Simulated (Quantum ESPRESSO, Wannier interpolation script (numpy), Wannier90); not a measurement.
# Ni: Hall response under strain, part 2 of 2

How sensitive is the Hall response of Ni to the lattice?

Quantum ESPRESSO and Wannier90; PBE, plane waves, spinors with spin–orbit coupling; Wannier interpolation.

So far. Step 6 (Sums over the zone): On the meshes from coarse to fine the spin Hall component z:xy at 300 K reads 1261, 1288 and 1269 (hbar/e) S/cm. The last step changes it by about 1 %, so at the Fermi energy the sum has settled for this model. Step 7 (SCF on spinors, Quantum ESPRESSO): The run ends ferromagnetic, in the typed pattern.

**8. Subspace and localisation**

Level of this step: PBE plane-wave DFT on spinors with spin-orbit coupling, PseudoDojo norm-conserving fully relativistic potentials; Wannier functions (Wannier90).

Wannier90 is run for this member, with up to 200 localisation steps.

Input file w.win:

```
num_wann = 18
num_bands = 38
exclude_bands = 1-8
dis_win_max = 63.04
dis_froz_max = 22.98
dis_num_iter = 200
dis_conv_tol = 1e-7
dis_mix_ratio = 0.8
num_iter = 200
conv_tol = 1e-6
conv_window = 4
num_print_cycles = 50
guiding_centres = true
spinors = true
spn_formatted = true
write_u_matrices = true
begin projections
f=0.000000,0.000000,0.000000:s;p;d
end projections
begin unit_cell_cart
ang
 0.00000000 1.72596705 1.72596705
 1.72596705 0.00000000 1.72596705
 1.72596705 1.72596705 0.00000000
end unit_cell_cart
begin atoms_frac
Ni 0.00000000 0.00000000 0.00000000
end atoms_frac
mp_grid = 7 7 7
begin kpoints
 0.0000000000 0.0000000000 0.0000000000
 0.0000000000 0.0000000000 0.1428571429
 0.0000000000 0.0000000000 0.2857142857
 ... (the rest of the uniform mesh)
end kpoints
```

Command:

```
> OMP_NUM_THREADS=1 mpirun -n 8 wannier90.x w > wannier90.out
```

Log:

```text
[excerpt: banners, tables of k-points and intermediate centres left out]
                                    SYSTEM
                                    ------
                              Lattice Vectors (Ang)
                    a_1     0.000000   1.725967   1.725967
                    a_2     1.725967   0.000000   1.725967
                    a_3     1.725967   1.725967   0.000000
                   Unit Cell Volume:      10.28318  (Ang^3)
                        Reciprocal-Space Vectors (Ang^-1)
                    b_1    -1.820193   1.820193   1.820193
[...]
 All done: wannier90 exiting
```

Numbers from this step:

* gauge-invariant spread: 10.29 Å²
* diagonal spread: 4.06e-5 Å²
* off-diagonal spread: 6.512 Å²
* total spread: 16.80 Å²

Interpolated by postw90 (geninterp) along a path through the zone, the model misses the run's bands near the Fermi energy by 14 meV r.m.s. (103 meV at most).

**9. Berry-phase sums**

The same sums are made on Wannier90's model.

Input file berry.in:

```
seed = w
model = wannier90
reduce_mesh = true
fermi_energy = 19.97785
temperature = 300
threads = 8
electrons = 10
moments = 0.000 -0.000 0.754
meshes = 49 49 49  105 105 105  161 161 161
outer_window = 10.21 63.04
frozen_window = 10.21 22.98
broadening = 0.05
plane = -0.5 -0.5 -0.0  1 0 0  0 1 0
plane_points = 61
node_window = 0.2
node_mesh = 14
```

Command:

```
> python berry.py berry.in
```

Log:

```text
Wannier interpolation of Berry-phase quantities

 bands 38, functions 18, k-points 343 (7 7 7), neighbours 8
 states in the outer window: 22 to 36; frozen: 10 to 12
 subspace: Omega_I = 10.2861 A^2 [...]; least singular value of the projections 2.32e-01; [...]; share on the trial orbitals 0.9732
 total spread 16.7983 A^2
   n      centre (A)                     spread (A^2)
   1    0.0000    0.0000    0.0000     1.3536
   2    0.0000    0.0000    0.0000     1.3530
   3    0.0000    0.0000    0.0000     1.6770
   4    0.0000    0.0000    0.0000     1.6873
   5    0.0000    0.0000    0.0000     1.6770
   6    0.0000    0.0000    0.0000     1.6873
[...]
sums are averaged over 16 operations of the point group (8 with time reversal)
 Fermi level of the model for 10 electrons at 300 K: 19.9983 eV (+20 meV from the typed one)
 model ready after 7 s

 anomalous Hall conductivity at the Fermi level (S/cm)
   mesh            T = 0: yz          zx          xy    |  T: yz          zx          xy       seconds   points summed
   49   49   49          0.0         0.0      2390.1  |         0.0         0.0      2197.2       9.0    117649
  105  105  105          0.0         0.0      2210.2  |         0.0         0.0      2249.3       7.6     98784
  161  161  161          0.0         0.0      2338.0  |         0.0         0.0      2221.4      24.5    321048
 mesh 49 49 49: spin Hall z:xy x:yz y:zx    1280.8    2250.9    2093.8; orbital    1005.6    1130.6    1118.7; Nernst   0.000   0.000   1.320
 mesh 105 105 105: spin Hall z:xy x:yz y:zx    1303.7    2232.8    2063.9; orbital    1016.7    1134.7    1103.3; Nernst   0.000   0.000   1.774
 mesh 161 161 161: spin Hall z:xy x:yz y:zx    1292.1    2232.0    2064.9; orbital    1017.8    1132.9    1097.5; Nernst   0.000   0.000   1.504
 largest part removed by the averaging on the shifted mesh 49 49 49 (noise of model and mesh): ahc 34, shc 56, ohc 38

 at the Fermi level, T = 300 K: states below 10.000, density of states 1.545 /eV a cell
 anomalous Nernst conductivity yz zx xy (A/(m K)):     0.000     0.000     1.504
 plasma energies xx yy zz (eV):    6.998    6.998    6.974
 spin moment of the model (muB):    0.000    0.000    0.653
 orbital moment about the atoms (muB):   0.0000   0.0000   0.0516
 spin Hall conductivity ((hbar/e) S/cm); rows current, columns field
   x         0.0        0.0        0.0
             0.0        0.0     2232.0
             0.0    -2064.9        0.0
   y         0.0        0.0    -2232.0
             0.0        0.0        0.0
          2064.9        0.0        0.0
   z         0.0     1292.1        0.0
         -1292.1        0.0        0.0
             0.0        0.0        0.0
 orbital (atom-centred) Hall conductivity ((hbar/e) S/cm); rows current, columns field
   x         0.0        0.0        0.0
             0.0        0.0     1132.9
             0.0    -1097.5        0.0
   y         0.0        0.0    -1132.9
             0.0        0.0        0.0
          1097.5        0.0        0.0
   z         0.0     1017.8        0.0
         -1017.8        0.0        0.0
             0.0        0.0        0.0
[...]
curvature map on 61 x 61 points: largest |Omega| x y z (A^2)     3785.0     3785.0     2215.9

 touching points of neighbouring bands within 0.2 eV: 25 found (7 s; the search isn't exhaustive)
    k (fractional)              lower band  E-EF (eV)  Chern number
   0.1054   0.1054  -0.2631       11      -0.025 line or unresolved
   0.4687   0.4671  -0.0642        8       0.048 line or unresolved
  -0.1054  -0.1054   0.2631       11      -0.025 line or unresolved
   0.3584   0.3584   0.0000       11      -0.068       +1
  -0.3584  -0.3584   0.0000       11      -0.068       -1
  -0.3685  -0.3685  -0.2631       11      -0.025 line or unresolved
   0.3685   0.3685   0.2631       11      -0.025 line or unresolved
  -0.1054  -0.3685   0.0000       11      -0.025 line or unresolved
  -0.3685  -0.1054   0.0000       11      -0.025 line or unresolved
   0.0287   0.3519   0.3805       10      -0.157 line or unresolved
   0.3519   0.0287   0.3805       10      -0.157 line or unresolved
   0.3767   0.3767   0.0000       10      -0.032       -1
   0.4537  -0.0463   0.5000        8       0.032       -1
  -0.0463   0.4537   0.5000        8       0.032       -1
   0.1054   0.3685   0.0000       11      -0.025 line or unresolved
   0.3685   0.1054   0.0000       11      -0.025 line or unresolved
  -0.4689   0.4669  -0.0020        8       0.048 line or unresolved
   0.4669  -0.4689  -0.0020        8       0.048 line or unresolved
  -0.3767  -0.3767   0.0000       10      -0.032       +1
   0.0463  -0.4537   0.5000        8       0.032       +1
  -0.4537   0.0463   0.5000        8       0.032       +1
   0.3596  -0.0524   0.3072        9      -0.161 line or unresolved
  -0.0524   0.3596   0.3072        9      -0.161 line or unresolved
  -0.4677   0.4681   0.0005        8       0.048 line or unresolved
   0.4681  -0.4677   0.0005        8       0.048 line or unresolved

 done after 58 s
```

The job ended after 58 s (8 threads; peak memory 0.4 GiB; 6.1 min of CPU time).

Counting electrons on the dense mesh moves the Fermi energy by +20 meV from the typed one; the mesh and smearing of the self-consistent run and the miss of the model all enter. All sums of the script use the moved value.

The model follows the run's bands within 1.5 eV of the Fermi energy to 14 meV r.m.s. and 103 meV at worst, inside the 50 and 400 meV that were set as limits.

On the meshes from coarse to fine the Hall conductivity along the spin axis at 300 K reads 2197, 2249 and 2221 S/cm. The last step changes it by about 1 %, so at the Fermi energy the sum has settled for this model.

On the meshes from coarse to fine the spin Hall component z:xy at 300 K reads 1281, 1304 and 1292 (hbar/e) S/cm. The last step changes it by under 1 %, so at the Fermi energy the sum has settled for this model.

**10. The other members**

The remaining members follow the same steps, on meshes that follow the cell. Their meshes and the values on the three meshes of the zone sum are listed; a run whose values don't stand shows the reason.

| run | SCF mesh | Wannier mesh | finest sum | net moment (μB) | Hall value where the run is magnetic, else spin Hall, on the three meshes |
| --- | --- | --- | --- | --- | --- |
| volume strain -0.030 | 10×10×10 | 7×7×7 | 154×154×154 | 0.72 | 2182, 2268, 2191 |
| volume strain +0.030 | 10×10×10 | 7×7×7 | 154×154×154 | 0.73 | 2151, 2231, 2144 |
| volume strain +0.060 | 10×10×10 | 7×7×7 | 154×154×154 | 0.73 | 2147, 2221, 1896 |

**11. The runs together**

| run | Hall conductivity along the spin axis (S/cm) | spin Hall conductivity ((hbar/e) S/cm) | miss along the path near the Fermi energy, r.m.s. (eV) |
| --- | --- | --- | --- |
| unstrained | 2138 | 1269 | 0.0128 |
| volume strain -0.060 | 2221 | 1292 | 0.0141 |
| volume strain -0.030 | 2191 | 1276 | 0.0132 |
| volume strain +0.030 | 2144 | 1255 | 0.0121 |
| volume strain +0.060 | 1896 | 1240 | 0.0111 |

The runs together. Anomalous Hall conductivity against shift of the Fermi energy, zero at the neutral filling:

| shift of the Fermi energy (eV) | unstrained (S/cm) | volume strain -0.060 (S/cm) | volume strain -0.030 (S/cm) | volume strain +0.030 (S/cm) | volume strain +0.060 (S/cm) |
| --- | --- | --- | --- | --- | --- |
| -1.50 | -1394 | -496 | -1039 | -1473 | -1301 |
| -1.35 | -503 | -445 | -432 | -826 | -1315 |
| -1.20 | -787 | -922 | -832 | -792 | -824 |
| -1.05 | -1464 | -1378 | -1430 | -1407 | -1318 |
| -0.90 | -2385 | -2746 | -2469 | -2352 | -2343 |
| -0.75 | -2626 | -2974 | -2836 | -2356 | -2157 |
| -0.60 | -918 | -1169 | -1012 | -903 | -894 |
| -0.45 | -315 | -560 | -297 | -322 | -332 |
| -0.30 | 61.1 | 87.4 | 73.8 | 42.6 | 24.3 |
| -0.15 | 858 | 918 | 882 | 834 | 782 |
| 0.00 | 2138 | 2221 | 2191 | 2144 | 1896 |
| 0.15 | 1380 | 1370 | 1376 | 1395 | 1407 |
| 0.30 | 841 | 879 | 860 | 818 | 792 |
| 0.45 | 346 | 379 | 358 | 335 | 325 |
| 0.60 | 214 | 218 | 216 | 211 | 208 |
| 0.75 | 153 | 156 | 154 | 151 | 149 |
| 0.90 | 116 | 118 | 117 | 114 | 112 |
| 1.05 | 90.7 | 92.9 | 91.7 | 89.3 | 88 |
| 1.20 | 73 | 75.1 | 74.1 | 71.9 | 70.8 |
| 1.35 | 60 | 62 | 61.2 | 59.1 | 58.1 |
| 1.50 | 50.2 | 52.1 | 51.4 | 48.9 | 47.4 |

**12. Results**

| Quantity | Value |
| --- | --- |
| Hall conductivity along the spin axis, unstrained | 2138 S/cm |
| Hall conductivity along the spin axis, volume strain -0.060 | 2221 S/cm |
| Hall conductivity along the spin axis, volume strain -0.030 | 2191 S/cm |
| Hall conductivity along the spin axis, volume strain +0.030 | 2144 S/cm |
| Hall conductivity along the spin axis, volume strain +0.060 | 1896 S/cm, in doubt |

**Reading.** The Hall conductivity along the spin axis spans 1896 to 2221, but some of these values are in doubt, so no trend is shown. In doubt for volume strain +0.060: the Hall value (not converged in the mesh). The net moments of the self-consistent runs, an atom, are 0.72 μB (unstrained), 0.72 μB (volume strain -0.060), 0.72 μB (volume strain -0.030), 0.73 μB (volume strain +0.030) and 0.73 μB (volume strain +0.060). The last mesh step of the sums reaches 325 S/cm, and differences under that aren't resolved. Only the intrinsic part is computed; wherever there are carriers, scattering adds side-jump and skew parts of either sign. The typed magnetic state was kept.

[Logs and program files are shortened in this print: banners, set-up blocks, solver, clock and traceback lines can be left out without a mark of their own.]

[Logs are printed without paths, hosts, clocks, repeated set-up lines and the standing remarks that a program may print on its own settings, such as how far it seeks lower states.]

[Hosts, paths, dates, database ids (printed as entryN), source tags and the programs' standing remarks are cut or masked in the printed files.]

[Where a cell is said to come from a database of computed structures, the database is the Materials Project.]

[Lattice constants of own cells that a recipe calls measured were typed without a cited source.]

[This study's Quantum ESPRESSO runs used version 7.5.]
